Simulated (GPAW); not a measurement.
# Ti K ELNES/XANES of TiAg (P4/mmm) from DFT

Aim: the dependence of the Ti K near-edge features of TiAg (P4/mmm) on volume.

Program: GPAW 26.7.0. Level of theory: X-ray absorption from dipole matrix elements to empty bands, plane-wave PAW PBE. Results are calculated unless marked as measured.

**1. The structure**

Symmetry: P4/mmm, No. 123, tetragonal system. The conventional cell has a = 2.902 Å, b = 2.902 Å, c = 4.077 Å, α = 90.00°, β = 90.00°, γ = 90.00°. Nearest to Ag lie 8 Ti at 2.89 Å and 4 Ag at 2.90 Å. Nearest to Ti lie 8 Ag at 2.89 Å and 4 Ti at 2.90 Å. Farther neighbours are not listed.

Structure file:

```cif
data_structure
_symmetry_space_group_name_H-M 'P4/mmm'
_symmetry_Int_Tables_number 123
_cell_length_a 2.9020
_cell_length_b 2.9020
_cell_length_c 4.0770
_cell_angle_alpha 90.000
_cell_angle_beta 90.000
_cell_angle_gamma 90.000
_cell_volume 34.33
loop_
_atom_site_label
_atom_site_type_symbol
_atom_site_symmetry_multiplicity
_atom_site_Wyckoff_symbol
_atom_site_fract_x
_atom_site_fract_y
_atom_site_fract_z
_atom_site_occupancy
Ag1 Ag 1 a 0.00000 0.00000 0.00000 1
Ti1 Ti 1 d 0.50000 0.50000 0.50000 1
```

**2. The field without a hole**

The ground state comes first: it tells whether the system has a gap, which decides how the excited electron is treated.

scf.py reads:

```python
import numpy as np
from ase import Atoms
from ase.parallel import parprint, paropen
from gpaw import GPAW, PW, FermiDirac, Mixer, MixerDif, setup_paths
from gpaw.test import gen
setup_paths.insert(0, '.')
gen('Ti', name='nch1s', xcname='PBE', corehole=(1, 0, 0), write_xml=True)
from gpaw.mpi import world
world.barrier()

atoms = Atoms('AgTi',
    cell=[[2.902, 0, 0],
     [0, 2.902, 0],
     [0, 0, 4.077]],
    scaled_positions=[[0, 0, 0],
     [0.5, 0.5, 0.5]],
    pbc=True)
atoms.calc = calc = GPAW(legacy_gpaw=True, mode=PW(430), xc='PBE', setups={1: 'nch1s'},
    kpts={'size': (9, 9, 6), 'gamma': True}, occupations=FermiDirac(0.05),
    charge=0, mixer=Mixer(0.1, 5, 50), maxiter=150,
    convergence={'density': 0.0001}, txt='scf.txt')
energy = atoms.get_potential_energy() + calc.get_reference_energy()
ef = calc.get_fermi_level()
out = dict(energy=energy, fermi=ef, forces=atoms.get_forces().tolist())
parprint(f'all-electron energy {energy:.4f} eV, Fermi level {ef:.4f} eV')
ev = np.array([[calc.get_eigenvalues(k, s) for k in range(len(calc.get_ibz_k_points()))] for s in range(calc.get_number_of_spins())])
out['homo'], out['lumo'], out['counts'] = ev[ev < ef].max(), ev[ev > ef].min(), sorted(set((ev < ef).sum((0, 2)).tolist()))
out['filled'] = (ev[:, 0] < ef).sum(1).tolist()
import json
with paropen('out.json', 'w') as f:
    json.dump(out, f)
```

On the command line:

```
$ OMP_NUM_THREADS=1 mpirun -n 2 gpaw python scf.py
```

Numbers of over 12 decimals in the logs are rounded to 6 here.

Output:

```text
Input parameters:
  convergence: {density: 0.0001}
  kpts: {gamma: True,
         size: (9, 9, 6)}
  maxiter: 150
  mixer: {backend: pulay,
          beta: 0.1,
          method: separate,
          nmaxold: 5,
          weight: 50}
  mode: {ecut: 430.0,
         name: pw}
  occupations: {fixmagmom: False,
                name: fermi-dirac,
                width: 0.05}
  setups: {1: nch1s}
  xc: PBE

Initialize ...

[... PAW data sets ...]

Reference energy: -167821.841103  # eV

Spin-paired calculation

[... convergence settings ...]
Symmetries present (total): 16
  [... symmetry matrices ...]

486 k-points: 9 x 9 x 6 Monkhorst-Pack grid + [0.000000,0.000000,1/12]
60 k-points in the irreducible part of the Brillouin zone
       k-points in crystal coordinates                weights
   0:     0.00000000    0.00000000    0.00000000          1/486
   1:     0.00000000    0.00000000    0.16666667          2/486
   2:     0.00000000    0.00000000    0.33333333          2/486
   3:     0.00000000    0.00000000    0.50000000          1/486
   4:     0.11111111    0.00000000    0.00000000          4/486
   5:     0.11111111    0.00000000    0.16666667          8/486
   6:     0.11111111    0.00000000    0.33333333          8/486
   7:     0.11111111    0.00000000    0.50000000          4/486
   8:     0.11111111    0.11111111    0.00000000          4/486
   9:     0.11111111    0.11111111    0.16666667          8/486
          ...
  59:     0.44444444    0.44444444    0.50000000          4/486

Wave functions: Plane wave expansion
  Cutoff energy: 430.000 eV
  Number of coefficients (min, max): 673, 710
  Pulay-stress correction: 0.000000 eV/Ang^3 (de/decut=0.000000)
  Using FFTW library
  Wavefunction extrapolation:
    Improved wavefunction reuse through dual PAW basis

Occupation numbers: Fermi-Dirac:
  width: 0.0500  # eV

Eigensolver
   Davidson(niter=2)

Densities:
  Coarse grid: 14*14*20 grid
  Fine grid: 28*28*40 grid
  Total Charge: 0.000000

Density mixing:
  Method: separate
  Backend: pulay
  Linear mixing parameter: 0.1
  old densities: 5
  Width of damping distribution: 1.1
  Damping of long wavelength oscillations: 50

[... Hamiltonian set-up ...]
Number of atoms: 2
Number of atomic orbitals: 25
Number of bands in calculation: 22
Number of valence electrons: 29
Bands to converge: occupied

... initialized

Initializing position-dependent things.

Density initialized from atomic densities
Creating initial wave functions:
  22 bands from LCAO basis set

Positions:
   0 Ag     0.000000    0.000000    0.000000    ( 0.0000,  0.0000,  0.0000)
   1 Ti     1.451000    1.451000    2.038500    ( 0.0000,  0.0000,  0.0000)

Unit cell:
           periodic     x           y           z      points  spacing
  1. axis:    yes    2.902000    0.000000    0.000000    14     0.2073
  2. axis:    yes    0.000000    2.902000    0.000000    14     0.2073
  3. axis:    yes    0.000000    0.000000    4.077000    20     0.2039

  Lengths:   2.902000   2.902000   4.077000
  Angles:   90.000000  90.000000  90.000000

Effective grid spacing dv^(1/3) = 0.2061

iter:   1   -10.996681
iter:   2    -9.760188   -1.49  -1.29
iter:   3    -9.400703   -2.06  -1.46
iter:   4    -9.318967   -2.24  -1.69
iter:   5    -9.320095   -3.07  -2.01
iter:   6    -9.309069c  -3.10  -2.05
iter:   7    -9.305698c  -4.34  -2.70
iter:   8    -9.303601c  -3.87  -2.75
iter:   9    -9.303123c  -4.35  -3.15
iter:  10    -9.303054c  -5.10  -3.26
iter:  11    -9.303056c  -6.19  -3.72
iter:  12    -9.303054c  -6.50  -3.77
iter:  13    -9.303058c  -6.80  -3.89
iter:  14    -9.303054c  -7.26  -4.12c
iter:  15    -9.303051c  -7.99c -4.66c

Converged after 15 iterations.

Dipole moment: (-0.000000, -0.000000, -0.000000) |e|*Ang

Energy contributions relative to reference atoms: (reference = -167821.841103)

Kinetic:         -1.350729
Potential:       -0.627679
External:        +0.000000
XC:              -7.588794
Entropy (-ST):   -0.023804
Local:           +0.276053
SIC:             +0.000000
--------------------------
Free energy:     -9.314953
Extrapolated:    -9.303051

Showing only first 2 kpts
 Kpt  Band  Eigenvalues  Occupancy
  0    12      4.76835    2.00000
  0    13      8.09675    1.99992
  0    14      8.52504    1.66042
  0    15     10.60696    0.00000

  1    12      4.77311    2.00000
  1    13      7.93038    2.00000
  1    14      8.02372    1.99998
  1    15     10.05007    0.00000

Fermi level: 8.60439

No gap
No difference between direct/indirect transitions

Forces in eV/Ang:
  0 Ag   -0.00000   -0.00000    0.00000
  1 Ti    0.00000    0.00000    0.00000
Scalar-relativistic atomic PBE calculation for Ti (Titanium, Z=22)
Core hole in 1s state (1s occupation: 2.0)
600 radial gridpoints.
|------------------------------------------------|
|------------------------------------------------|
[... the atom generator's iteration count ...]

Energy contributions:
-------------------------
Kinetic:     +860.511654
XC:           -41.917692
Potential:  -1672.060769
-------------------------
Total:       -853.466807

state      eigenvalue         ekin         rmax
-----------------------------------------------
1s^2.0 :  -178.884102   236.117456        0.046
2s^2.0 :   -19.728922    40.906723        0.269
2p^6.0 :   -16.326572    39.665249        0.220
3s^2.0 :    -2.301366     8.380954        0.869
3p^6.0 :    -1.428160     7.112963        0.902
3d^2.0 :    -0.156485     3.683416        0.981
4s^2.0 :    -0.164137     0.832643        2.921
4p^0.0 :    -0.053893     0.437167        3.813
-----------------------------------------------
(units: Bohr and Hartree)

Generating PAW setup
Kinetic energy of the core from tauc = 796.397006
Cutoffs:
rc(s)=2.400
rc(p)=2.000
rc(d)=2.000
rc(vbar)=1.800
rc(comp)=2.300
rc(nct)=2.400

Kinetic energy of the core states: 792.039849
Charge: 0.0
Core electrons: 10.0
Valence electrons: 12.0
Pseudo-core charge: 0.000001
Shape function alpha=1.890
Pseudo-electron charge 6.356241
state    eigenvalue         norm
--------------------------------
3s(2) :    -2.301366     0.296262
4s(2) :    -0.164137     0.992018
3p(6) :    -1.428160     0.433832
4p(0) :    -0.053893     0.982293
3d(2) :    -0.156485     0.588344
*d    :     0.843515
--------------------------------

Diagonalizing with gridspacing h=0.050

state   all-electron     PAW
-------------------------------
3s:      -2.301366    -2.301666
3p:      -1.428160    -1.428851
3d:      -0.156485    -0.156983
*f:                    0.063889
-------------------------------
all-electron energy -167831.1442 eV, Fermi level 8.6044 eV
```

Wall time 12 s (2 MPI ranks of Arm Neoverse V1, shared host); peak memory 0.17 GiB; 23 s of CPU time.

The mesh shows no gap, so the system is treated as a metal and the core electron is put at the Fermi level (neutral cell).

**3. Reference energy of the supercell**

The photon energy needs a difference of total energies, so the cell and mesh of the coming hole run are first run without a hole.

Edit scf.py of step 2 so:

```diff
@@ -10,11 +10,17 @@
 
-atoms = Atoms('AgTi',
-    cell=[[2.902, 0, 0],
-     [0, 2.902, 0],
-     [0, 0, 4.077]],
+atoms = Atoms('Ag4Ti4',
+    cell=[[2.902, 2.902, 4.077],
+     [-2.902, 2.902, -4.077],
+     [-2.902, 2.902, 4.077]],
     scaled_positions=[[0, 0, 0],
-     [0.5, 0.5, 0.5]],
+     [0.5, 0.5, 0],
+     [0, 0.5, 0.5],
+     [0.5, 0, 0.5],
+     [0.5, 0, 0],
+     [0, 0.5, 0],
+     [0.5, 0.5, 0.5],
+     [0, 0, 0.5]],
     pbc=True)
-atoms.calc = calc = GPAW(legacy_gpaw=True, mode=PW(430), xc='PBE', setups={1: 'nch1s'},
-    kpts={'size': (9, 9, 6), 'gamma': True}, occupations=FermiDirac(0.05),
+atoms.calc = calc = GPAW(legacy_gpaw=True, mode=PW(430), xc='PBE', setups={4: 'nch1s'},
+    kpts={'size': (6, 6, 6), 'gamma': True}, occupations=FermiDirac(0.1),
     charge=0, mixer=Mixer(0.1, 5, 50), maxiter=150,
```

Output:

```text
Input parameters:
  convergence: {density: 0.0001}
  kpts: {gamma: True,
         size: (6, 6, 6)}
  maxiter: 150
  mixer: {backend: pulay,
          beta: 0.1,
          method: separate,
          nmaxold: 5,
          weight: 50}
  mode: {ecut: 430.0,
         name: pw}
  occupations: {fixmagmom: False,
                name: fermi-dirac,
                width: 0.1}
  setups: {4: nch1s}
  xc: PBE

Initialize ...

[...]
4s(2) :    -0.164137     0.992018
3p(6) :    -1.428160     0.433832
4p(0) :    -0.053893     0.982293
3d(2) :    -0.156485     0.588344
*d    :     0.843515
--------------------------------

Diagonalizing with gridspacing h=0.050

state   all-electron     PAW
-------------------------------
3s:      -2.301366    -2.301666
3p:      -1.428160    -1.428851
3d:      -0.156485    -0.156983
*f:                    0.063889
-------------------------------
all-electron energy -671324.5598 eV, Fermi level 8.6502 eV
[key lines of the parts left out:]
Converged after 16 iterations.
Dipole moment: (-0.000000, -0.000000, -0.000000) |e|*Ang
Free energy:    -37.395539
Fermi level: 8.65020
```

Wall time 4.1 min (2 MPI ranks); peak memory 0.42 GiB; 8.1 min of CPU time.

Reference energy: -671324.560 eV with the cores included.

(Part 1 of 3 ends here.)

[Banner, clock and machine lines of the logs are left out without a mark of their own.]

[Logs are printed without paths, hosts, clocks, repeated set-up lines and the standing remarks that a program may print on its own settings, such as how far it seeks lower states.]

[Hosts, paths, dates, database ids (printed as entryN), source tags and the programs' standing remarks are cut or masked in the printed files.]

[Lists of maxima count a maximum above −3 eV only where it reaches 4 % of the highest in the window and stands out from its surroundings by 2 % of it (1.5 % where it reaches 55 %); shoulders and weaker maxima are passed over, and of the rest the first, up to two pre-edge ones and the few strongest are named.]
